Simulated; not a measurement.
# Angle-resolved view of the (111) face of rock-salt YSe (12-atom slab), part 3 of 5

Aim: the bands that angle-resolved photoemission would see on the (111) face of rock-salt YSe (12-atom slab), and the vacuum level.

DFT, LDA, plane-wave PAW, default files, scalar-relativistic.

So far. Step 2 (The crystal that the slab is cut from): At the Fermi level the DOS is 1.02 states/eV a cell, and on the broadened curves Y 4d holds 82 % of the total there.

## (4) Layer-resolved bands, DOS and potential (continued)

A(k,E), middle over k along the path and E. Zero: Fermi level.

Values in eV⁻¹, 12 rows by 16 columns, each cell a mean:
```
0.98 0.68 0.70 1.15 2.02 2.17 2.20 2.14 2.21 1.67 1.46 0.50 0.31 0.51 1.43 1.04
1.44 0.83 0.53 0.60 0.93 1.58 1.69 1.88 1.77 1.04 0.38 0.26 0.27 0.26 0.32 1.42
0.13 0.67 1.17 1.13 1.13 1.24 1.47 1.22 0.68 0.32 0.30 0.27 0.30 0.25 0.38 0.19
0.02 0.03 0.06 0.11 0.11 0.09 0.08 0.08 0.25 0.54 0.38 0.27 0.28 0.38 0.28 0.02
0.02 0.02 0.02 0.04 0.07 0.09 0.12 0.11 0.09 0.07 0.34 0.45 0.43 0.25 0.03 0.02
0.02 0.02 0.03 0.04 0.05 0.10 0.18 0.14 0.07 0.06 0.06 0.08 0.09 0.04 0.02 0.02
0.03 0.04 0.06 0.17 0.78 1.18 1.44 1.27 1.00 0.67 0.32 0.24 0.22 0.11 0.05 0.03
0.58 0.93 1.38 1.85 1.50 1.24 1.24 1.23 1.30 1.44 1.76 1.45 1.38 1.35 0.64 0.55
2.85 2.59 2.03 1.53 1.72 1.60 1.74 1.72 1.55 1.70 1.57 1.89 2.07 2.37 2.91 2.93
1.78 1.26 1.43 1.55 0.78 0.48 0.29 0.35 0.57 1.12 1.28 0.91 0.92 0.90 1.03 1.70
0.21 0.47 0.34 0.16 0.54 0.62 0.62 0.60 0.67 0.53 0.60 0.66 0.67 0.78 0.74 0.26
0.02 0.02 0.02 0.02 0.02 0.03 0.05 0.04 0.03 0.02 0.02 0.05 0.10 0.06 0.03 0.02
```
Columns: k along the path (Å⁻¹) from 0 to 2.46; rows upwards: E (eV) from -7.7 to 1.40.

A(k,E), bottom over k along the path and E. Zero: Fermi level.

Values in eV⁻¹, 12 rows by 16 columns, each cell a mean:
```
0.85 1.05 1.04 0.94 1.70 1.90 1.93 1.91 1.81 2.00 1.36 1.06 1.09 1.10 1.05 0.85
1.73 1.17 0.97 1.15 1.25 1.49 1.56 1.70 1.41 0.64 0.42 1.03 1.51 1.54 1.58 1.75
0.68 1.18 1.45 1.10 0.74 0.49 0.40 0.41 0.69 1.22 1.38 0.66 0.41 0.37 0.59 0.56
0.03 0.04 0.12 0.49 0.78 0.75 0.79 0.78 0.75 0.52 0.40 0.37 0.37 0.38 0.17 0.03
0.01 0.02 0.02 0.02 0.03 0.03 0.04 0.04 0.03 0.03 0.12 0.17 0.17 0.11 0.02 0.01
0.01 0.02 0.02 0.02 0.03 0.04 0.08 0.06 0.04 0.03 0.02 0.03 0.03 0.02 0.02 0.01
0.03 0.03 0.04 0.09 0.47 0.81 1.13 0.97 0.70 0.46 0.18 0.11 0.09 0.05 0.03 0.03
0.79 0.77 1.22 1.50 1.31 1.39 1.35 1.38 1.33 1.15 1.44 1.35 1.40 1.45 0.71 0.75
1.76 1.63 1.16 1.20 1.09 0.48 0.35 0.42 0.69 1.15 1.04 0.81 0.70 0.87 1.53 1.74
0.67 0.75 0.61 0.44 0.36 0.37 0.27 0.31 0.38 0.38 0.55 0.65 0.70 0.67 0.74 0.68
0.04 0.05 0.04 0.03 0.06 0.11 0.17 0.14 0.09 0.05 0.08 0.22 0.27 0.26 0.13 0.04
0.01 0.01 0.01 0.01 0.01 0.01 0.01 0.01 0.01 0.01 0.01 0.01 0.02 0.02 0.01 0.01
```
Columns: k along the path (Å⁻¹) from 0 to 2.46; rows upwards: E (eV) from -7.7 to 1.40.

Peaks of A(k,E) at the labelled points: for each region the eleven nearest the zero at most, each over 6 % of that point's highest, and the highest may be left out; weight and spread sum the levels within three half widths or 0.3 eV, so near peaks share levels. Peaks of the spectral function, the first 40 of 94 rows:

```csv
point,weight on,E (eV),A (1/eV),weight near the peak,rms spread of levels (eV)
K,total,-2.3,6.279,1,0
K,total,-0.02,6.877,2,0.098
K,total,0.16,7.395,4,0.187
K,total,0.42,12.37,4,0.133
K,total,0.52,9.216,3,0.056
K,total,0.88,7.397,3,0.124
K,total,1.08,8.278,3,0.124
K,total,1.18,8.042,2,0.052
K,top,-3.46,6.09,0.976,0
K,top,-2.78,5.886,0.935,0
K,top,-2.3,5.91,0.949,0
K,top,0.88,0.694,0.209,0.136
K,top,1.08,0.41,0.209,0.136
K,top,1.18,0.569,0.109,0.05
K,middle,0.18,0.795,1.024,0.076
K,middle,0.42,5.593,1.487,0.083
K,middle,0.52,4.139,1.414,0.057
K,middle,0.88,1.216,0.415,0.13
K,middle,1.08,1.038,0.415,0.13
K,middle,1.18,1.206,0.259,0.052
K,bottom,-0.02,6.016,1.609,0.097
K,bottom,0.16,4.718,1.718,0.129
K,bottom,0.42,1.064,0.974,0.149
K,bottom,0.52,1.469,0.292,0.056
K,bottom,0.88,1.22,0.431,0.125
K,bottom,1.08,1.207,0.431,0.125
K,bottom,1.18,1.128,0.269,0.052
Γ,total,-2.04,12.8,2,0
Γ,total,-1,6.566,1,0
Γ,total,-0.22,14.64,4,0.099
Γ,total,-0.14,10.41,4,0.099
Γ,total,0.02,8.76,7,0.195
Γ,total,0.22,19.58,4,0.09
Γ,total,0.72,17.15,5,0.072
Γ,total,0.8,16.46,5,0.072
Γ,total,1.12,8.294,4,0.094
Γ,total,1.34,18.54,6,0.128
Γ,top,-3.64,2.777,0.453,0.011
Γ,top,-3.26,1.142,0.169,0
Γ,top,-2.46,4.03,0.627,0
```

The DOS has structure finer than the step of the table below, so its rows give means over 1 eV, whole bins alone (the curve runs from -25.7 to 1.12 eV). Peaks (eV: height): total -23.6: 78.0, -14.5: 15.5, -4.7: 21.3; Se 4p -4.7: 15.5, -2.3: 6.96; Y 4d -4.9: 5.25, -1.1: 4.05, 0.2: 7.65, 0.5: 7.17; Y 5s -14.7: 1.01, -6.5: 0.879, -5.9: 1.14, -1.0: 0.821; Se 4s -14.5: 12.3, -12.5: 4.87.

* holds the states left over by the projection beside any projected weight of its own. DOS against E, zero at the Fermi level; means over each step; values in states/eV/cell:

```
E (eV)   total    Se 4p    Y 4d    Y 5s    Se 4s    Y 5p*  Y 4p
   -25       0        0       0       0        0        0     0
   -24    22.1    0.276  0.0844  0.0648    0.127        0  21.5
   -23    13.9    0.165  0.0313  0.0187   0.0425        0  13.7
   -22       0        0       0       0        0        0     0
   -21       0        0       0       0        0        0     0
   -20       0        0       0       0        0        0     0
   -19       0        0       0       0        0        0     0
   -18       0        0       0       0        0        0     0
   -17       0        0       0       0        0        0     0
   -16  8.3e-4        0       0  3.0e-4   5.3e-4   4.3e-6     0
   -15    4.17  0.00823   0.431   0.501     3.13   0.0945     0
   -14    5.83  0.00855   0.651   0.263     4.76    0.148     0
   -13   0.954  0.00376  0.0660  0.0792    0.789   0.0154     0
   -12    1.05  0.00342   0.107  0.0353    0.881   0.0183     0
   -11       0        0       0       0        0        0     0
   -10       0        0       0       0        0        0     0
    -9       0        0       0       0        0        0     0
    -8       0        0       0       0        0        0     0
    -7   0.872    0.533   0.196   0.131  0.00601  0.00639     0
    -6    6.80     4.60    1.19   0.822   0.0690    0.112     0
    -5    14.1     10.3    3.20   0.319   0.0674    0.280     0
    -4    8.18     6.31    1.62  0.0712   0.0302    0.141     0
    -3    2.91     2.19   0.591  0.0599   0.0141   0.0538     0
    -2    3.61     2.45    1.01  0.0473   0.0420   0.0664     0
    -1    3.21    0.314    2.37   0.361   0.0283    0.138     0
     0    6.15    0.490    4.82   0.415   0.0499    0.379     0
```

Sums over each group's atoms; a table of it gives point samples, which can step over narrow peaks. The DOS of the group by E, zero at the Fermi level; 7 of 17 lines; values in states/eV:

```csv
E (eV),other layers: Se 4p,other layers: Y 4d,layer 3: Se 4p,layer 1: Se 4p,middle: Se 4p,middle: Y 4d,layer 2: Y 4d
-25,0,0,0,0,0,0,0
-24,0.0396,0.0186,0.00302,3.4e-5,0.0150,0.00442,4.5e-4
-23,1.1e-4,0.00249,0.0265,0.0612,1.0e-5,1.3e-5,0.00938
-22,0,0,0,0,0,0,0
-21,0,0,0,0,0,0,0
-20,0,0,0,0,0,0,0
-19,0,0,0,0,0,0,0
-18,0,0,0,0,0,0,0
-17,0,0,0,0,0,0,0
-16,0,0,0,0,0,0,0
-15,0.00266,0.0346,5.3e-4,8.3e-5,0.00171,0.0186,8.1e-4
-14,0.00130,0.191,0.00171,0.00122,1.2e-4,0.0103,0.171
-13,0,6.7e-5,1.0e-4,1.4e-4,0,2.2e-6,0.00226
-12,0,0,0,0,0,0,2.6e-4
-11,0,0,0,0,0,0,0
-10,0,0,0,0,0,0,0
-9,0,0,0,0,0,0,0
-8,0,0,0,0,0,0,0
-7,0.118,0.0554,0.0116,3.1e-4,0.0796,0.0296,0.00122
-6,3.50,1.08,0.632,0.0188,1.50,0.354,0.0883
-5,6.19,2.39,1.30,0.101,3.18,1.04,0.158
-4,3.41,0.861,1.74,0.136,1.06,0.208,0.379
-3,0.0278,0.0307,0.0838,0.725,0.00923,0.00398,0.252
-2,0.0397,0.429,0.179,0.862,0.00660,0.142,0.223
-1,0.223,2.55,0.0487,0.0573,0.0838,0.606,0.0184
0,0.211,3.80,0.0414,0.0426,0.0569,0.356,0.107
```

Simulated valence spectra by photon energy, shown to 13 eV, since a deeper line would dwarf them at some energies; the 100 % can be that line's tail at the edge; this run's widths, added to any smearing of the DOS itself: Gaussian 0.6 eV, Lorentzian 0.1 eV plus 0.03 an eV of depth. Table of intensity by binding energy, zero at the Fermi level; values in % of the maximum within 13 eV:

| binding energy (eV) | 21.2 eV | 40.8 eV | 1486.7 eV | 8047.8 eV |
| --- | --- | --- | --- | --- |
| -1 | 0.720 | 1.09 | 0.802 | 0.952 |
| 0 | 13.1 | 15.4 | 8.81 | 6.81 |
| 1 | 19.1 | 20.8 | 13.3 | 11.7 |
| 2 | 42.1 | 61.7 | 30.7 | 25.6 |
| 3 | 38.7 | 57.0 | 29.1 | 25.0 |
| 4 | 60.5 | 57.9 | 58.2 | 57.0 |
| 5 | 85.0 | 67.9 | 86.2 | 87.8 |
| 6 | 38.6 | 30.3 | 42.3 | 50.0 |
| 7 | 7.18 | 6.17 | 8.28 | 10.3 |
| 8 | 1.26 | 1.86 | 2.13 | 3.35 |
| 9 | 0.628 | 1.54 | 1.73 | 3.34 |
| 10 | 0.391 | 1.69 | 1.97 | 4.51 |
| 11 | 0.269 | 2.56 | 3.24 | 8.51 |
| 12 | - | 13.5 | 17.5 | 50.5 |

Maxima picked by a test of local sharpness, so broad peaks and shoulders can be missing; peaks within 0.45 eV of a curve's cut are left out. Valence peaks, by row:

```csv
photon energy (eV),binding energy (eV),height (% of the maximum within 13 eV),main shell,its share (%)
21.2,4.65,100,Se 4p,72.6
21.2,2.35,66.64,Se 4p,79.09
21.2,0.5,23.84,Y 4d,84.41
40.8,23.35,641.6,Y 4p,99.6
40.8,14.35,24.17,Se 4s,52.63
40.8,12.5,25.82,Se 4s,66.95
40.8,4.6,83.13,Y 4d,49.5
40.8,3.35,60.1,Se 4p,56.77
40.8,2.35,100,Se 4p,63.86
40.8,0.45,27.79,Y 4d,88.05
1487,23.5,476.8,Y 4p,99.17
1487,14.4,81.06,Se 4s,93
1487,12.5,34.19,Se 4s,92.97
1487,4.7,100,Se 4p,84.67
1487,2.35,48.96,Se 4p,85.74
1487,0.5,15.78,Y 4d,66.16
8048,23.55,675.1,Y 4p,98.76
8048,14.4,295.3,Se 4s,97.42
8048,12.5,99.9,Se 4s,97.01
8048,4.7,100,Se 4p,89.49
8048,2.35,41.78,Se 4p,84.46
8048,0.65,12.62,Y 5s,31.81
```

From the Fermi level. Planar mean, electrostatic potential against z:

z (Å), planar mean, electrostatic potential (eV) and a bar from the least value:
```
        0        4.5 ############################
        1        4.0 ############################
        2        3.8 ###########################
        3        3.8 ###########################
        4        3.7 ###########################
        5        3.0 ##########################
        6       -0.9 ###################
        7      -10.6 #
        8       -4.8 ###########
        9       -4.4 ############
       10       -9.8 ##
       11       -6.1 #########
       12       -4.3 ############
       13       -7.3 #######
       14       -9.1 ###
       15       -4.6 ############
       16       -5.8 ##########
       17      -10.5 #
       18       -4.9 ###########
       19       -5.6 ##########
       20      -11.0 
       21       -4.6 ############
       22       -4.0 #############
       23       -8.2 #####
       24       -7.9 ######
       25       -2.1 ################
       26        4.2 ############################
       27        5.2 ##############################
       28        5.3 ##############################
       29        5.3 ##############################
       30        5.3 ##############################
       31        5.0 #############################
```

Shapes are the site's partial DOS without matrix elements, which overweights lines from ligand s bands. The intensity by emission energy less the core level's binding energy, zero at the Fermi level; read off at these points; values in % of the unpolarised maximum:

```
emission energy less the core level's binding energy (eV)  Se K-beta valence  Se K-beta valence, E along x  Se K-beta valence, E along y  Se K-beta valence, E along z  Se L3-N1  Y L-beta2
                                                    -25.0               1.55                          1.57                          1.57                          1.52      1.19       1.25
                                                    -24.0               2.32                          2.35                          2.35                          2.27      2.35       2.16
                                                    -23.0               2.34                          2.38                          2.38                          2.28      2.24       2.10
                                                    -22.0               1.71                          1.73                          1.73                          1.67      1.61       1.44
                                                    -21.0               1.35                          1.36                          1.36                          1.32      1.71       1.28
                                                    -20.0               1.24                          1.25                          1.25                          1.23      2.18       1.39
                                                    -19.0               1.27                          1.27                          1.27                          1.26      3.11       1.70
                                                    -18.0               1.38                          1.38                          1.38                          1.37      4.94       2.30
                                                    -17.0               1.56                          1.56                          1.56                          1.55      9.21       3.58
                                                    -16.0               1.82                          1.82                          1.82                          1.81      22.6       6.94
                                                    -15.0               2.18                          2.18                          2.18                          2.18      72.8       16.0
                                                    -14.0               2.64                          2.64                          2.64                          2.64      84.3       18.2
                                                    -13.0               3.26                          3.26                          3.26                          3.26      40.6       10.8
                                                    -12.0               4.16                          4.16                          4.16                          4.16      25.8       7.78
                                                    -11.0               5.55                          5.56                          5.56                          5.52      9.39       5.76
                                                    -10.0               7.85                          7.88                          7.88                          7.80      4.75       6.00
                                                     -9.0               12.0                          12.1                          12.1                          11.9      2.97       8.01
                                                     -8.0               20.6                          20.7                          20.7                          20.3      2.14       13.4
                                                     -7.0               39.3                          39.6                          39.6                          38.9      1.97       28.8
                                                     -6.0               70.7                          71.0                          71.0                          70.0      2.52       59.3
                                                     -5.0               97.8                          97.7                          97.7                          97.9      2.48       95.6
                                                     -4.8               99.7                          99.7                          99.7                          99.8      2.41       99.3
                                                     -4.7               99.9                          99.9                          99.9                          99.9      2.36       99.9
                                                     -4.0               89.2                          90.1                          90.1                          87.5      1.73       82.2
                                                     -3.0               62.1                          62.4                          62.4                          61.6      1.38       56.9
                                                     -2.0               41.2                          40.3                          40.3                          43.2      1.43       61.4
                                                     -1.0               23.8                          23.0                          23.0                          25.3      1.19       84.6
                                                      0.0               14.2                          13.7                          13.7                          15.1     0.840       67.7
                                                      1.0               8.75                          8.50                          8.50                          9.18     0.451       24.5
```

Sums over each group's atoms; left-over states aren't shared out by site. Site centres, by row:

```
       group  element  shell  occupied states  centre of occupied part (eV)  centre up to the window's top (eV)
     layer 1       Se     4s            1.746                         -12.3                              -12.28
     layer 1       Se     4p            4.529                        -2.992                              -2.882
     layer 2        Y     5s           0.4745                        -8.349                              -7.753
     layer 2        Y     4p            5.857                        -23.19                              -23.19
     layer 2        Y     4d            2.019                        -4.755                              -3.227
     layer 3       Se     4s            1.677                        -14.04                              -13.86
     layer 3       Se     4p            4.629                        -4.783                               -4.66
      middle        Y     5s           0.4149                        -9.856                              -8.464
      middle        Y     4p            5.842                        -23.52                              -23.52
      middle        Y     4d            2.375                        -4.558                              -2.858
      middle       Se     4s            1.636                        -14.52                              -14.31
      middle       Se     4p            4.542                        -5.278                              -5.126
other layers        Y     5s            2.123                        -7.036                               -5.98
other layers        Y     4p            23.48                        -23.62                              -23.62
other layers        Y     4d            8.974                        -4.156                              -2.322
other layers       Se     4s            4.941                        -14.39                              -14.17
other layers       Se     4p            13.61                        -5.202                              -5.036
```

Shapes are the site's partial DOS without matrix elements, which overweights lines from ligand s bands. Emission peaks, by row:

| line | energy (eV) | height (%) |
| --- | --- | --- |
| Se K-beta valence | -4.7 | 100 |
| Se K-beta valence, E along x | -4.7 | 100 |
| Se K-beta valence, E along y | -4.7 | 100 |
| Se K-beta valence, E along z | -4.75 | 99.99 |
| Se L3-N1 | -14.4 | 100 |
| Y L-beta2 | -14.4 | 20.03 |
| Y L-beta2 | -4.7 | 100 |
| Y L-beta2 | -0.7 | 88.3 |

The spectra weight each projected shell by its atomic cross section (Dirac–Hartree–Slater) and angular factor, for linear light with the analyser at 0° from the polarisation. Broadening, on top of any smearing of the DOS itself: a Gaussian of 0.6 eV and a Lorentzian of 0.1 eV plus 0.03 times the binding energy (full widths), Fermi edge at 300 K. Each atom is damped by exp[−depth/(λ cos θ)], θ = 0° from the normal, λ from the universal curve. Curves are cut 10 eV under the photon energy, above any shell that the free atom's threshold puts out of reach, or at the lower edge of the window: 11.2 eV at 21.2 eV, 25.7 eV at 40.8 eV, 25.7 eV at 1486.7 eV and 25.7 eV at 8047.8 eV. A star in tables and legends marks shells that hold the states left over by the projection (0.5 % of the filled ones), a stand-in for orbitals that the files don't project on. Dipole terms alone, which is rough above 3 keV; no background, satellites or final-state effects.

How the area divides among the shells (%):

```
shell  21.2 eV  40.8 eV  1486.7 eV  8047.8 eV
Se 4s      0.0      2.7       12.1       27.8
Se 4p     68.9     11.2       18.3       11.7
 Y 5s      0.1      0.2        0.6        1.6
 Y 4p      0.0     73.9       65.0       58.3
 Y 4d     30.9     12.0        4.0        0.6
```

Cost of the run (SCF, states at listed k-points and DOS, LDA, YSe, 12 atoms, k-mesh 6×6×1, cutoff 420 eV): 78 s of wall time on 4 threads of Arm Neoverse V1, shared host.

(Part 3 of 5 ends here.)

[Logs are printed without paths, hosts, clocks, repeated set-up lines and the standing remarks that a program may print on its own settings, such as how far it seeks lower states.]

[Hosts, paths, dates, database ids (printed as entryN), source tags and the programs' standing remarks are cut or masked in the printed files.]

[Maps of the electrostatic potential energy from the program leave out the sawtooth potential of an applied field or a dipole correction, so their vacuum need not be flat; work functions include it.]
